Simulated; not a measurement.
# Cs_Zn (0) in a 54-atom cell of ZnS (F-43m), part 2 of 2

How does the lattice of ZnS (F-43m) respond to Cs_Zn at charge 0, and which states lie at the filling edge? The model is a cell of 54 host atoms with 1 Zn taken out and 1 Cs put in.

Plane-wave PAW DFT, r2SCAN; relaxation and single points of a defect supercell.

So far: The structure; Relaxing the atoms, r2SCAN.

### Step 3. Single point on the relaxed structure

Level of this step: plane-wave PAW DFT, r2SCAN; single point of a neutral defect supercell on the structure relaxed with r2SCAN; PAW set soft_1.

Defect states can disperse in a cell of this size, so the energy is taken again at a 2×2×2 shifted mesh, on the relaxed structure. This run also reports how far each state near the gap is spread, and the spin density at the nuclei.

The sampling is now a 2×2×2 shifted mesh.

The input, q0_M1.point/input.yaml:

```yaml
crystal:
  checkpoint: "../q0_M1.relax.run"
  host: checkpoint
basis:
  ecutwfc: 500
  xc_grid: 2
hamiltonian:
  xc: r2scan
  pseudopotentials: { kind: paw, paw: { folder: soft_1 } }
kpoints:
  mp_grid: { grid: [2, 2, 2], shift: [0.5, 0.5, 0.5] }
magnetization:
  spin_polarized: true
  initial_magnetization: 1
  spin_locking: { lock_magnetization: hard }
scf:
  occupations: { method: fermi_dirac, width: 0.01 }
  max_iter: 80
output:
  forces: true
  eigenvalues: true
  charged_corrections:
    epsilon: 6.09
    static_epsilon: 9.21
    defect_position: [0.666667, 0.333333, 0.666667]
  eigenstates: { localisation: true }
  populations: true
  efg: {}
checkpoint:
  read: "../q0_M1.relax.run"
  write: "../q0_M1.point.run"
  compress: false
  write_wavefunctions: false
  write_every: 100000
```

Run with:

```
$ dft run input.yaml --threads 4 --pin off --max-ram 15073MiB --backend cpu --events-out ev --progress --plain --runs-dir out
```

Numbers of over 12 decimals in the logs are rounded to 6 here.

The program printed:

```text
[...]
crystal.checkpoint: the structure is that of <dir>, a `relax` run, at its step 14: its result, under r2scan at a charge of 0 e; 54 atoms read, 0 with a starting moment; crystal.structure_sha256 for this input is
Cs: output.efg is read without spin–orbit coupling, which moves field gradients at and beside such atoms by some per cent and up to a factor of two; PAW files take it under magnetization.noncollinear and magnetization.spin_orbit
[...]
Crystal: 54 atoms, lattice volume = 1057.178 Å³
Basis set: ecut = 500 eV, 26813 PW (Γ), exchange–correlation on 180×180×180 points (8 copies of the dense FFT grid, shifted against one another)
Bands: 296, of which v1, the nominal top of the filled ones, is band 242 counted from 1 (241 counted from 0)
Symmetry: 1 space group operations
[...]
k-points: 4 of 8 (time reversal used)
[...]
Stability of the state it starts from, as read at its close in the collinear treatment: not read, because the mixer in use, unlike msr1, does not test its closes by its own steps (another_mixer); its run was given moments
Starting moments: Σ|m| = 1 μB on 54 of 54 sites; this step starts from the density that it was given
[...]
SCF iter  16: F=-116659.596393 eV  HF=-116659.596393 eV  |F-HF|=6.69e-10  |Δ(HF+E_count)|=   2.87e-9  Δρ=2.11e-7 (↑1.90e-7 ↓2.11e-7)  dr2=1.55e-9  dr2_τ=6.86e-12  dr2_m=4.55e-11  M=1.000 μB ∫|m|=1.133 μB  ethr=1.80e-12  ⟨swp⟩=3.0  Hψ=6156  notcnv=0
SCF 1 converged in 16 iterations: F = -116659.596393 eV  dr2 = 1.55e-9
[...]
this state was not tested for a lower state beside it, because the mixer in use, unlike msr1, does not test its closes by its own steps (another_mixer; see scf.mixing.algorithm and scf.lower_state_search)
SCF converged after 16 iterations
Magnetization: 1.0000 μB (242.0000 up, 241.0000 down)
Absolute magnetization: 1.1351 μB (∫|ρ↑−ρ↓|, with the PAW one-centre terms)
[...]
Per-site moments (μB) at R_I (Å): [(2.043816721494705e-5, 0.962157), (0.00195602, 0.939215), (-0.000101503, 0.961825), [... 51 left out ...]
Free energy (F): -116659.596393 eV
[...]
Internal energy: -116659.596393 eV  (E = F + TS)
E sigma→0 (E₀):  -116659.596393 eV
Entropy (-TS):   -0.000000 eV (-0.000 meV/atom)
Fermi energy:    6.477222 (↑ 7.667765, ↓ 6.392874) eV
[...]
--- Forces (eV/Å), atoms counted from 1 ---
  atom   1  Zn     0.02923232     0.02521713     0.03442331
  atom   2  S     -0.02537613     0.02033870    -0.02867862
  [... 2 atoms left out ...]
  atom   5  Zn     0.03095471     0.00979230     0.00971128
  [... 3 atoms left out ...]
  atom   9  Zn     0.03142352     0.00881418     0.01090390
  [... 1 atom left out ...]
  atom  11  Zn     0.02152143     0.02239205     0.02298052
  [... 10 atoms left out ...]
  atom  22  S     -0.00009219     0.02576303     0.02635058
  [... 1 atom left out ...]
  atom  24  S      0.10607149     0.21275949    -0.26426012
  [... 3 atoms left out ...]
  atom  28  S      0.10506086    -0.26048365     0.20978001
  [... 11 atoms left out ...]
  atom  40  S     -0.02358982    -0.01045368    -0.01589348
  atom  41  Zn     0.03242004     0.02586053     0.03332632
  [... 3 atoms left out ...]
  atom  45  Zn     0.03269905     0.03344953     0.02521632
  [... 1 atom left out ...]
  atom  47  Cs    -0.37453962    -0.01503405    -0.00876880
  [... 7 atoms left out ...]
  max |Σ_I F_I| component: 9.58e-4 eV/Å
--- PAW observables at the nuclei: V_zz in 10²¹ V/m², potentials from the cell's mean, atoms counted from 1 ---
  [... 8 lines on atoms farther from the defect left out ...]
  atom   5  Zn V_zz =    -2.414064   η = 0.9454   by run symmetry: allowed
            electrostatic potential = -3942.863695 V   contact ρ = 169879.494006 e/Å³   contact ρ_s (e/Å³): all electrons +0.004999, valence +0.004705
  [... 6 lines on atoms farther from the defect left out ...]
  atom   9  Zn V_zz =    -2.417815   η = 0.9387   by run symmetry: allowed
[...]
atom  11  Zn V_zz =    -2.830030   η = 0.8219   by run symmetry: allowed
[...]
atom  22  S  V_zz =   -10.226207   η = 0.0298   by run symmetry: allowed
[...]
atom  24  S  V_zz =    -7.001143   η = 0.5541   by run symmetry: allowed
[...]
atom  28  S  V_zz =    -6.997576   η = 0.5561   by run symmetry: allowed
[...]
atom  40  S  V_zz =   -10.642089   η = 0.0572   by run symmetry: allowed
[...]
atom  41  Zn V_zz =    -2.495612   η = 0.9140   by run symmetry: allowed
[...]
atom  45  Zn V_zz =    -2.494030   η = 0.9127   by run symmetry: allowed
[...]
atom  47  Cs V_zz =    +9.724709   η = 0.4431   by run symmetry: allowed
[...]
--- Band table (eV; the first three rows and the last of 8) ---
[...]
[... further k-points left out ...]
--- Löwdin populations: 54 sites ---
  site symbol       q [e]    m [muB]
     0     Zn     10.6749     0.0000
     1      S      7.1232     0.0026
  [... 2 atoms left out ...]
     4     Zn     10.6649     0.0002
  [... 3 atoms left out ...]
     8     Zn     10.6648     0.0002
  [... 1 atom left out ...]
    10     Zn     10.6722     0.0000
  [... 10 atoms left out ...]
    21      S      7.1603     0.0019
  [... 1 atom left out ...]
    23      S      7.0262     0.2986
  [... 3 atoms left out ...]
    27      S      7.0261     0.2988
  [... 11 atoms left out ...]
    39      S      7.1628     0.0046
    40     Zn     10.6657     0.0002
  [... 3 atoms left out ...]
    44     Zn     10.6657     0.0002
  [... 1 atom left out ...]
    46     Cs      8.2576     0.0355
  [... 7 atoms left out ...]
  spilling = 0.010684 (of n_electrons = 483.000000)
```

It took 11 min on 4 threads of Arm Neoverse V1, shared host; peak memory 8.1 GiB.

The column dr2 measures how far the density is from self-consistency, as an energy; F and HF (Harris–Foulkes) agree once it is small.

Under r2SCAN at a 2×2×2 shifted mesh the largest force component on this structure is 0.37 eV/Å, so it isn't at rest in these settings.

From eigenstates.tsv, first k-point; energies on the run's zero. The participation number counts the atoms that a state is spread over, of 54; bands count from 0.

```csv
spin,band,energy (eV),occupation,participation,largest share on,share
down,235,5.318,1.00,30.4,S40,0.07
down,236,5.402,1.00,23.5,S28,0.10
down,237,5.513,1.00,28.1,S40,0.09
down,238,5.666,1.00,36.7,S22,0.05
down,239,5.762,1.00,5.2,S22,0.41
down,240,5.943,1.00,9.7,S40,0.28
down,241,7.043,0.00,5.4,S24,0.26
down,242,8.944,0.00,50.6,Zn31,0.03
down,243,9.646,0.00,46.7,Zn31,0.03
down,244,9.771,0.00,42.0,Zn21,0.06
down,245,9.878,0.00,40.9,Zn35,0.05
up,236,5.333,1.00,33.3,S40,0.06
up,237,5.485,1.00,24.6,S40,0.12
up,238,5.650,1.00,36.0,S22,0.05
up,239,5.724,1.00,5.2,S22,0.41
up,240,5.907,1.00,9.5,S40,0.29
up,241,6.341,1.00,5.6,S24,0.27
up,242,8.929,0.00,50.8,Zn31,0.03
up,243,9.641,0.00,47.3,Zn31,0.03
up,244,9.757,0.00,42.3,Zn21,0.06
up,245,9.850,0.00,39.7,Zn25,0.05
up,246,9.852,0.00,37.1,Zn35,0.05
```

Under r2SCAN at the first k-point of a 2×2×2 shifted mesh, the highest filled state is spin up, spread over 6 of 54 atoms, and the lowest empty one, 0.70 eV above it, is spin down, spread over 5 of 54 atoms.

Valence electrons by atom (Löwdin), nearest atoms first, with the excess over far atoms of the same element, which can also hold differences between inequivalent host sites (the log counts sites from 0):

```csv
atom,distance from the centre (Å),electrons,excess
Cs47,0.88,8.258,-
S22,2.41,7.160,0.046
S40,2.46,7.163,0.049
S24,3.24,7.026,-0.088
S28,3.25,7.026,-0.088
Zn41,3.75,10.666,-0.009
Zn45,3.75,10.666,-0.009
Zn5,3.77,10.665,-0.010
```

The largest moments in the atoms' spheres: S32 0.22, S28 0.19, S24 0.19, Cs47 0.04, Zn51 0.01, Zn37 0.01 μB.

Contact couplings A = (2/3) μ0 ge μB gN μN ρs / (2S h), for each element's most abundant magnetic isotope:

```csv
atom,isotope,distance from the centre (Å),contact spin density (e/Å³),A (MHz)
Cs47,133Cs,0.88,1.77,155.2
S28,33S,3.25,1.19,60.6
S24,33S,3.24,1.19,60.6
S32,33S,5.88,0.585,29.8
Zn39,67Zn,6.56,-0.120,-5.0
Zn21,67Zn,6.56,-0.115,-4.8
Zn37,67Zn,3.95,-0.0889,-3.7
Zn51,67Zn,3.96,-0.0888,-3.7
S30,33S,4.33,0.0468,2.4
S12,33S,4.31,0.0462,2.4
```

From the caveats of place-levels on the r2SCAN run of this state at a 2×2×2 shifted mesh, each cut to its opening words:

- charge 0 (1 μB): its alignment with the host at atomic sites is doubtful: the mean over the far sites moves by +0.0994 eV from their farther parts to their nearer, more than [...]
- charge 0 (1 μB): flagged: stability check not made

### Step 4. What came out

```json
{
 "charge": "0",
 "total moment": "1.00 μB, locked in the input",
 "energy gained in the first finished relaxation of this state as set up": "8.18 eV, from the randomly displaced start",
 "largest displacement from the ideal sites": "0.92 Å",
 "neighbours of Cs47": "S 2.88, S 2.88, S 3.03, S 3.05, Zn 3.40, Zn 3.40, Zn 3.45, Zn 3.45 Å",
 "move of Cs47 off its site": "0.89 Å",
 "highest filled state at the first k-point": "spin up, spread over 6 of 54 atoms",
 "lowest empty state at the first k-point": "0.70 eV above it, spin down, spread over 5 of 54 atoms",
 "largest moment in an atom's sphere": "0.22 μB on S32"
}
```

In words: At charge 0 the cell relaxes by 8.18 eV from its start (a figure that depends in part on that start) in its first finished relaxation; after the last one (r2SCAN) atoms stand up to 0.92 Å from the ideal sites; at the first k-point the highest filled state is spread over 6 of 54 atoms and the lowest empty one lies 0.70 eV above it. place-levels (r2SCAN) holds charge 0 at 1 μB, and puts (+1/0) at 1.05 eV (no change of the lowest state) and (0/−1) at 0.93 eV (no change of the lowest state) above the valence top, with a gap of 2.70 eV. The energy fell by 8.181 eV from the randomly displaced start; against the sites as typed, S24 ends farthest off, by 0.92 Å, once the mean shift is taken out. Cs47 ends 0.88 Å from where it was put, so the defect's name tells the start alone. Keep in mind: r2SCAN makes the gap too small and tends to spread out bound carriers; spin–orbit coupling, which can matter with heavy atoms, is left out; force components of up to 0.37 eV/Å remain in a run at the final settings.

[Logs are printed without paths, hosts, clocks, repeated set-up lines and the standing remarks that a program may print on its own settings, such as how far it seeks lower states.]

[Hosts, paths, dates, database ids (printed as entryN), source tags and the programs' standing remarks are cut or masked in the printed files.]

[A defect's name tells the site on which it was built; relaxed atoms can leave that site.]

[For some hosts the program warned that the k-mesh of the response run may be too coarse for force constants and the static dielectric constant; such warnings are not shown here.]
